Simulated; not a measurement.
## LaCuSb2 (P4/nmm): ballistic conductance

Aim: how many channels does LaCuSb2 (P4/nmm) offer at the Fermi level along one axis?

Method: plane-wave DFT, PBE, PAW files; ballistic transport by layer matching (Landauer), zero bias.

**1. Starting point**

Symmetry: P4/nmm, No. 129, tetragonal system. Conventional cell: a = 4.397 Å, b = 4.397 Å, c = 10.379 Å, α = 90.00°, β = 90.00°, γ = 90.00°. La has 8 Sb at 3.30 to 3.40 Å and 4 Cu at 3.41 Å nearest. Nearest to Cu lie 4 Sb at 2.65 Å and 4 Cu at 3.11 Å and 4 La at 3.41 Å. Sb has 4 Sb at 3.11 Å and 4 La at 3.40 Å nearest. Sb has 4 Cu at 2.65 Å and 4 La at 3.30 Å nearest. Farther neighbours are not listed.

**2. The bulk crystal**

A single point of the primitive cell comes first: the pressure and the density of states show where the cell and the Fermi level stand.

File input.yaml:

```yaml
crystal:
  lattice:
    - [4.3965481, 0.0, 0.0]
    - [0.0, 4.3965481, 0.0]
    - [0.0, 0.0, 10.37948639]
  atoms:
    - { symbol: La, position: [0.0, 0.5, 0.75071427] }
    - { symbol: La, position: [0.5, 0.0, 0.24928573] }
    - { symbol: Cu, position: [0.5, 0.5, 0.5] }
    - { symbol: Cu, position: [0.0, 0.0, 0.5] }
    - { symbol: Sb, position: [0.5, 0.5, 0.0] }
    - { symbol: Sb, position: [0.0, 0.0, 0.0] }
    - { symbol: Sb, position: [0.0, 0.5, 0.35664302] }
    - { symbol: Sb, position: [0.5, 0.0, 0.64335698] }
hamiltonian:
  xc: pbe
scf:
  occupations: { method: fermi_dirac, width: 0.1 }
kpoints:
  mp_grid: { grid: [9, 9, 4] }
output:
  dos: { projected: false, e_range: [-8, 6], de: 0.05 }
  forces: true
  stress: true
```

The run is started by

```
dft run input.yaml --threads 2 --pin off --max-ram 4096MiB --backend cpu --events-out ev --progress --plain --runs-dir out
```

Numbers of over 12 decimals in the logs are rounded to 6 here.

Output:

```text
Engine: dft, aarch64-unknown-linux-gnu
Pseudopotentials: kind: paw
Pseudopotential: La, paw, valence charge 11, recommended cutoff 420 eV (normal), La.paw
Pseudopotential: Cu, paw, valence charge 19, recommended cutoff 420 eV (normal), Cu.paw
Pseudopotential: Sb, paw, valence charge 15, recommended cutoff 420 eV (normal), Sb.paw
Functional definition: PBE
  parameter kappa = 0.804
  parameter beta = 0.066725
  exchange = pbe_x(kappa = kappa, mu = beta*pi^2/3)
  correlation = pbe_c(beta = beta)
Crystal: 8 atoms, lattice volume = 200.632 Å³
Basis set: ecut = 420 eV, 3963 PW (Γ), exchange–correlation on 60×60×144 points (8 copies of the dense FFT grid, shifted against one another)
Bands: 72, of which v1, the nominal top of the filled ones, is band 60 counted from 1 (59 counted from 0)
Symmetry: 16 space group operations
Space group: P4/nmm (ITA 129), of the structure as read, at distance tolerance 5.9e-5 Å
k-points: 45 of 324
Non-local potential: La, projectors of the file, l = 0: 3, l = 1: 2, l = 2: 2, l = 3: 3
Non-local potential: Cu, projectors of the file, l = 0: 3, l = 1: 2, l = 2: 3, l = 3: 1
Non-local potential: Sb, projectors of the file, l = 0: 2, l = 1: 2, l = 2: 2, l = 3: 2
PAW form: soft (Blöchl's): semilocal exchange-correlation on the pseudo side does not see the compensation charge
PAW one-centre angular grid: La, 590 points (default); XC on 64 Gauss nodes
PAW one-centre angular grid: Cu, 590 points (default); XC on 64 Gauss nodes
PAW one-centre angular grid: Sb, 590 points (default); XC on 64 Gauss nodes
Initial density: superposition of atomic densities (neutral atoms: chi_scale 0, normalization atom), corrected by the library's trained network
Initial wavefunctions: pseudopotential atomic-orbital guess
Functional: x = pbe(κ = 0.804, μ = 0.219515), c = pbe(β = 0.066725)
SCF iter   1: F=—  HF=-51694.370819 eV  |F-HF|=—  |Δ(HF+E_count)|=         —  Δρ=3.85e-3  dr2=7.89e-2  ethr=1.77e-3  ⟨swp⟩=6.3  Hψ=12144  notcnv=0
preconditioner: auto → Kerker (q_TF=auto, 2.504 Å⁻¹)  [metal: Δε(μ)=0.049 eV  Ē_g=8.064 eV  σ=0.100 eV  W_gap=0.12  n_scr=56 (ndim 8)  ℏωp=20.3 eV  f_vac=0.000  D(μ)=2.47/eV (n_scr^D=8)]
SCF iter   2: F=—  HF=-51694.372062 eV  |F-HF|=—  |Δ(HF+E_count)|=   1.24e-3  Δρ=3.08e-3  dr2=2.29e-2  ethr=6.57e-5  ⟨swp⟩=2.0  Hψ=6425  notcnv=0
SCF iter   3: F=—  HF=-51694.370932 eV  |F-HF|=—  |Δ(HF+E_count)|=   1.13e-3  Δρ=2.34e-3  dr2=2.52e-2  ethr=1.91e-5  ⟨swp⟩=2.0  Hψ=5870  notcnv=0
SCF iter   4: F=—  HF=-51694.369329 eV  |F-HF|=—  |Δ(HF+E_count)|=   1.60e-3  Δρ=4.96e-4  dr2=2.74e-3  ethr=1.91e-5  ⟨swp⟩=2.0  Hψ=3947  notcnv=0
SCF iter   5: F=—  HF=-51694.369111 eV  |F-HF|=—  |Δ(HF+E_count)|=   2.17e-4  Δρ=2.76e-4  dr2=4.34e-4  ethr=2.29e-6  ⟨swp⟩=2.0  Hψ=3756  notcnv=0
SCF iter   6: F=—  HF=-51694.369059 eV  |F-HF|=—  |Δ(HF+E_count)|=   5.24e-5  Δρ=9.32e-5  dr2=5.84e-5  ethr=3.61e-7  ⟨swp⟩=2.1  Hψ=5371  notcnv=0
SCF iter   7: F=—  HF=-51694.369071 eV  |F-HF|=—  |Δ(HF+E_count)|=   1.16e-5  Δρ=1.30e-4  dr2=5.05e-5  ethr=4.87e-8  ⟨swp⟩=2.0  Hψ=4792  notcnv=0
SCF iter   8: F=—  HF=-51694.369066 eV  |F-HF|=—  |Δ(HF+E_count)|=   4.64e-6  Δρ=2.76e-5  dr2=1.81e-6  ethr=4.21e-8  ⟨swp⟩=2.0  Hψ=3997  notcnv=0
SCF iter   9: F=—  HF=-51694.369066 eV  |F-HF|=—  |Δ(HF+E_count)|=   1.55e-7  Δρ=1.72e-5  dr2=7.86e-7  ethr=1.51e-9  ⟨swp⟩=2.1  Hψ=5053  notcnv=0
SCF iter  10: F=—  HF=-51694.369066 eV  |F-HF|=—  |Δ(HF+E_count)|=   9.67e-8  Δρ=9.82e-6  dr2=2.03e-7  ethr=6.55e-10  ⟨swp⟩=2.0  Hψ=4573  notcnv=0
SCF iter  11: F=-51694.369066 eV  HF=-51694.369066 eV  |F-HF|=1.41e-8  |Δ(HF+E_count)|=   6.74e-9  Δρ=2.85e-6  dr2=1.99e-8  ethr=8.33e-11  ⟨swp⟩=6.8  Hψ=13807  notcnv=0
SCF 1 converged in 11 iterations: F = -51694.369066 eV  dr2 = 1.99e-8
  greatest PAW one-centre occupation: 1.000 electrons in one spin orbital (limit 2), on the Cu atom at site 3 (counted from 0), in its partial waves of l = 0
SCF converged after 11 iterations
Free energy (F): -51694.369066 eV
Harris-Foulkes:  -51694.369066 eV  (|F-HF|=1.41e-8)
Internal energy: -51694.290948 eV  (E = F + TS)
E sigma→0 (E₀):  -51694.330007 eV
Entropy (-TS):   -0.078118 eV (-9.765 meV/atom)
Fermi energy:    12.102985 eV
--- Per-component energies (eV) ---
  E_band       = -1494.457754
  E_kinetic    = 1815.436899
  E_local      = -20797.782457  (includes V_loc(G=0)·N_el)
  E_nonlocal   = 2432.318176
  E_hartree    = 9500.723400
  E_xc         = -1012.546004
  E_vxc        = -913.018437  (∫ρ·V_xc dr)
  E_paw        = -32473.601537  (= ΣΔE_a)
  E_vpaw       = -3032.877551  (= ΣTr[D̂ρ^β])
  E_aug_tail   = 0.000549  (compensation charges beyond the density's cutoff)
  E_ewald      = -11158.839974
  E_smearing   = -0.078118  (= −TS)
  E_closure    = -0.000000  (closes the sum)
  Σ components = -51694.369066   (vs F -51694.369066, Δ=0.00e0)
--- Forces (eV/Å), atoms counted from 1 ---
  atom   1  La     0.00000000     0.00000000    -0.19551219
  atom   2  La     0.00000000     0.00000000     0.19551219
  atom   3  Cu     0.00000000     0.00000000    -0.00000000
  atom   4  Cu     0.00000000     0.00000000     0.00000000
  atom   5  Sb    -0.00000000     0.00000000    -0.00000000
  atom   6  Sb    -0.00000000     0.00000000     0.00000000
  atom   7  Sb     0.00000000     0.00000000    -0.32327590
  atom   8  Sb     0.00000000     0.00000000     0.32327590
  max |Σ_I F_I| component: 1.11e-16 eV/Å
--- Stress (GPa, compression-positive) ---
        0.641328       0.000000       0.000000
        0.000000       0.641328       0.000000
        0.000000       0.000000       0.826145
  P = ⅓ Tr σ = 0.7029 GPa (7.029 kbar)
--- Band table (eV; the first three rows and the last of 45) ---
  k-point 0: bands = [... 56 lower, 10.8587, 11.8418, 11.8475, 12.4514, 12.4514, 13.2945, 13.8723, 13.9323, ... 8 higher]
  k-point 1: bands = [... 56 lower, 10.9117, 11.6752, 11.9256, 12.4803, 12.4803, 13.0654, 13.7006, 13.9175, ... 8 higher]
  k-point 2: bands = [... 56 lower, 10.9621, 11.4787, 12.0606, 12.5089, 12.5089, 12.7989, 13.7240, 13.8926, ... 8 higher]
  k-point 44: bands = [... 56 lower, 10.0159, 10.2598, 10.3861, 10.4758, 13.6918, 13.7051, 13.8863, 13.8933, ... 8 higher]
```

Run time: 35 s. Hardware: 2 threads of Arm Neoverse V1, shared host; peak memory 0.8 GiB; 68 s of CPU time.

The column dr2 measures how far the density is from self-consistency, as an energy; F and HF (Harris–Foulkes) agree once it is small.

This step gave:

* free energy: -51694.3691 eV
* energy at zero smearing: -51694.3300 eV
* Fermi energy: 12.10 eV
* pressure: 0.7029 GPa

The density of states has structure finer than the step of the table below, so its rows give means over 0.2 eV, whole bins alone (the curve runs from -8 to 1.75 eV). Peaks (eV: height): -4.60: 6.77, -3.35: 19.5, -2.85: 36.0, -2.15: 12.5.

Cut short of the highest computed levels, where the bands run out. The density of states by energy, zero at the Fermi level; means over each step:

| energy (eV) | density of states (states/eV a cell) |
| --- | --- |
| -7.8 | 0.610 |
| -7.6 | 0.528 |
| -7.4 | 0.501 |
| -7.2 | 0.422 |
| -7.0 | 0.364 |
| -6.8 | 0.303 |
| -6.6 | 0.306 |
| -6.4 | 0.264 |
| -6.2 | 0.0964 |
| -6.0 | 0.00208 |
| -5.8 | 0 |
| -5.6 | 0 |
| -5.4 | 0 |
| -5.2 | 1.08 |
| -5.0 | 2.77 |
| -4.8 | 4.37 |
| -4.6 | 6.31 |
| -4.4 | 4.36 |
| -4.2 | 2.90 |
| -4.0 | 3.47 |
| -3.8 | 7.57 |
| -3.6 | 11.7 |
| -3.4 | 16.7 |
| -3.2 | 13.9 |
| -3.0 | 16.9 |
| -2.8 | 27.1 |
| -2.6 | 10.1 |
| -2.4 | 4.23 |
| -2.2 | 8.21 |
| -2.0 | 8.33 |
| -1.8 | 6.29 |
| -1.6 | 7.28 |
| -1.4 | 7.97 |
| -1.2 | 7.30 |
| -1.0 | 4.71 |
| -0.8 | 4.78 |
| -0.6 | 4.31 |
| -0.4 | 3.31 |
| -0.2 | 2.69 |
| 0.0 | 2.19 |
| 0.2 | 1.99 |
| 0.4 | 2.18 |
| 0.6 | 1.76 |
| 0.8 | 1.45 |
| 1.0 | 2.29 |
| 1.2 | 4.24 |
| 1.4 | 7.76 |
| 1.6 | 12.5 |

The pressure of 0.70 GPa shows that this functional would expand the cell, by an amount that the stiffness sets; the lattice is kept as given.

**3. Current along the normal of (001)**

The cell is set up so that its first two vectors span the (001) plane. A perfect crystal passes every channel, so the count of right-moving states at the Fermi level is the result. The mesh across the current, 16×16, is finer than the density's, because channels open and close sharply across the zone. Energies from -0.27 to 0.27 eV in steps of 0.036 eV cover the slope of the Fermi function at 300 K, so the program can form a conductance.

System of this step: LaCuSb2. The structure is tetragonal, space group P4/nmm (No. 129). Conventional cell: a = 4.397 Å, b = 4.397 Å, c = 10.379 Å, α = 90.00°, β = 90.00°, γ = 90.00°. Nearest to Sb lie 4 Sb at 3.11 Å and 4 La at 3.40 Å. La has 8 Sb at 3.30 to 3.40 Å and 4 Cu at 3.41 Å nearest. Sb has 4 Cu at 2.65 Å and 4 La at 3.30 Å nearest. Nearest to Cu lie 4 Sb at 2.65 Å and 4 Cu at 3.11 Å and 4 La at 3.41 Å. built on the (0 0 1) plane. Farther neighbours are not listed.

File input.yaml:

```yaml
crystal:
  lattice:
    - [4.3965481, 0.0, 0.0]
    - [0.0, 4.3965481, 0.0]
    - [0.0, 0.0, 10.37948639]
  atoms:
    - { symbol: Sb, position: [0.0, 0.0, 0.0] }
    - { symbol: Sb, position: [0.5, 0.5, 0.0] }
    - { symbol: La, position: [0.5, 0.0, 0.24928573] }
    - { symbol: Sb, position: [0.0, 0.5, 0.35664302] }
    - { symbol: Cu, position: [0.0, 0.0, 0.5] }
    - { symbol: Cu, position: [0.5, 0.5, 0.5] }
    - { symbol: Sb, position: [0.5, 0.0, 0.64335698] }
    - { symbol: La, position: [0.0, 0.5, 0.75071427] }
hamiltonian:
  xc: pbe
scf:
  occupations: { method: fermi_dirac, width: 0.1 }
kpoints:
  mp_grid: { grid: [9, 9, 4] }
output:
  transmission:
    leads: [[0, 0]]
    kmesh: [16, 16]
    e_range: [-0.27, 0.27]
    de: 0.036
```

Output:

```text
[...]
Crystal: 8 atoms, lattice volume = 200.632 Å³
Basis set: ecut = 420 eV, 3963 PW (Γ)
Bands: 72, of which v1, the nominal top of the filled ones, is band 60 counted from 1 (59 counted from 0)
Symmetry: 16 space group operations
[...]
k-points: 45 of 324
[...]
SCF iter   1: F=—  HF=-51694.370755 eV  |F-HF|=—  |Δ(HF+E_count)|=         —  Δρ=3.85e-3  dr2=7.89e-2  ethr=1.77e-3  ⟨swp⟩=6.3  Hψ=12110  notcnv=0
[...]
SCF iter  11: F=-51694.369003 eV  HF=-51694.369003 eV  |F-HF|=1.36e-8  |Δ(HF+E_count)|=   5.62e-9  Δρ=2.81e-6  dr2=1.92e-8  ethr=8.33e-11  ⟨swp⟩=5.2  Hψ=10563  notcnv=0
SCF 1 converged in 11 iterations: F = -51694.369003 eV  dr2 = 1.92e-8
[...]
transmission: 65 of 585 steps passed
transmission: 117 of 585 steps passed
[...]
transmission: 585 of 585 steps passed
SCF converged after 11 iterations
Free energy (F): -51694.369003 eV
[...]
Internal energy: -51694.290884 eV  (E = F + TS)
E sigma→0 (E₀):  -51694.329944 eV
Entropy (-TS):   -0.078118 eV (-9.765 meV/atom)
Fermi energy:    12.102986 eV
[...]
--- Band table (eV; the first three rows and the last of 45) ---
  k-point 0: bands = [... 56 lower, 10.8587, 11.8418, 11.8475, 12.4514, 12.4514, 13.2945, 13.8724, 13.9323, ... 8 higher]
  k-point 1: bands = [... 56 lower, 10.9117, 11.6752, 11.9256, 12.4803, 12.4803, 13.0654, 13.7006, 13.9175, ... 8 higher]
  k-point 2: bands = [... 56 lower, 10.9621, 11.4787, 12.0606, 12.5089, 12.5089, 12.7989, 13.7240, 13.8926, ... 8 higher]
  k-point 44: bands = [... 56 lower, 10.0159, 10.2598, 10.3861, 10.4758, 13.6918, 13.7052, 13.8863, 13.8933, ... 8 higher]
--- Transmission ---
  basis      : 177 plane waves across, 13 finite elements along
  points     : 45, standing for a mesh of 16 x 16
  filling    : by the input's occupations and mesh, since the crystals that have channels conduct as metals do. If one of these is a semiconductor, that mesh has misplaced its level
  energies   : 16 from -0.270000 to 0.270000 eV about the Fermi level, 0.036000 eV apart; the leads are filled to 0.000000 eV, and channels, transmission and decay are at 0.018000 eV
  crystal 0  : Sb4La2Cu2, at the sites [0, 0], period 10.3795 Å: whole cells are its period
    offset         : up to 0.0000 Å between an atom of the period and one for which it stands
    filled         : 31.6 meV over the level at which it is neutral
    channels       : 3.125000e-1 a spin
    conductance    : 1.3492e14 S/m² at 300 K; may be off by some 0.2 % by where its bands' edges are placed, 25.7 % from the k-mesh, 15.1 % from the distance to neutral
    slowest decay  : 0.0329 /Å at (0.1250, 0.0625)
```

It took 7.8 min on 2 threads; peak memory 0.79 GiB.

Numbers from this step:

- free energy: -51694.3690 eV
- energy at zero smearing: -51694.3299 eV
- cell area: 19.33 Å²
- ballistic conductance of the lead: 1.35e14 S/m²
- estimated errors of the lead's conductance: 0.2, 25.7, 15.1 % (band edges, k-mesh, distance from neutral)
- lead conductance per cell: 0.3366 G₀

Per spin. Table of open channels, zone mean, lead by energy, zero at the Fermi level:

```csv
energy (eV),"open channels, zone mean, lead"
-0.270,0.457
-0.234,0.551
-0.198,0.457
-0.162,0.457
-0.126,0.504
-0.090,0.441
-0.054,0.488
-0.018,0.344
0.018,0.312
0.054,0.266
0.090,0.156
0.126,0.156
0.162,0.125
0.198,0.141
0.234,0.141
0.270,0.125
```

Open channels over k1 and k2. At -0.0180 eV from the Fermi level (the log's summary may quote the solved energy on the other side of it).

Ten even steps from '_' (0.00) to '@' (2.00):
```
______________++__++____________
________________________________
______________++++++____________
__________++++++++++++++________
________++__++++++++++__++______
________++++++++__++++++++______
__++__++++++++++__++++++++++__++
@@____++++++__________++++++____
__++__++++++++++__++++++++++__++
________++++++++__++++++++______
________++__++++++++++__++______
__________++++++++++++++________
______________++++++____________
________________________________
______________++__++____________
________________@@______________
```
Columns: k1 (b1) from -0.5 to 0.438; rows upwards: k2 (b2) from -0.5 to 0.438.

K parallel (0, 0); listed up to 1.5 Å⁻¹. Table of Im kz of the slowest decaying states by energy, zero at the Fermi level:

| energy (eV) | decay 1 (Å⁻¹) | decay 2 (Å⁻¹) | decay 3 (Å⁻¹) | decay 4 (Å⁻¹) |
| --- | --- | --- | --- | --- |
| -0.270 | 0.0481 | 0.342 | 0.517 | 0.618 |
| -0.234 | 0.0496 | 0.338 | 0.503 | 0.613 |
| -0.198 | 0.0802 | 0.334 | 0.489 | 0.608 |
| -0.162 | 0.101 | 0.330 | 0.476 | 0.602 |
| -0.126 | 0.118 | 0.325 | 0.463 | 0.597 |
| -0.090 | 0.133 | 0.320 | 0.451 | 0.591 |
| -0.054 | 0.146 | 0.314 | 0.439 | 0.586 |
| -0.018 | 0.0476 | 0.158 | 0.307 | 0.427 |
| 0.018 | 0.0708 | 0.170 | 0.299 | 0.414 |
| 0.054 | 0.0849 | 0.181 | 0.290 | 0.402 |
| 0.090 | 0.0945 | 0.192 | 0.280 | 0.389 |
| 0.126 | 0.101 | 0.203 | 0.269 | 0.376 |
| 0.162 | 0.106 | 0.214 | 0.255 | 0.362 |
| 0.198 | 0.109 | 0.227 | 0.238 | 0.346 |
| 0.234 | 0.111 | 0.217 | 0.243 | 0.327 |
| 0.270 | 0.112 | 0.190 | 0.272 | 0.294 |

The program's largest error estimate for it is 26 %, from the k-mesh.

By hand: G/A = G0 N/A = 7.748×10⁻⁵ S × 0.3366 / 19.33×10⁻²⁰ m² = 0.135×10¹⁵ S/m², with N the thermal mean of the channels per spin.

(Part 1 of 2 ends here.)

[Logs are printed without paths, hosts, clocks, repeated set-up lines and the standing remarks that a program may print on its own settings, such as how far it seeks lower states.]

[Hosts, paths, dates, database ids (printed as entryN), source tags and the programs' standing remarks are cut or masked in the printed files.]
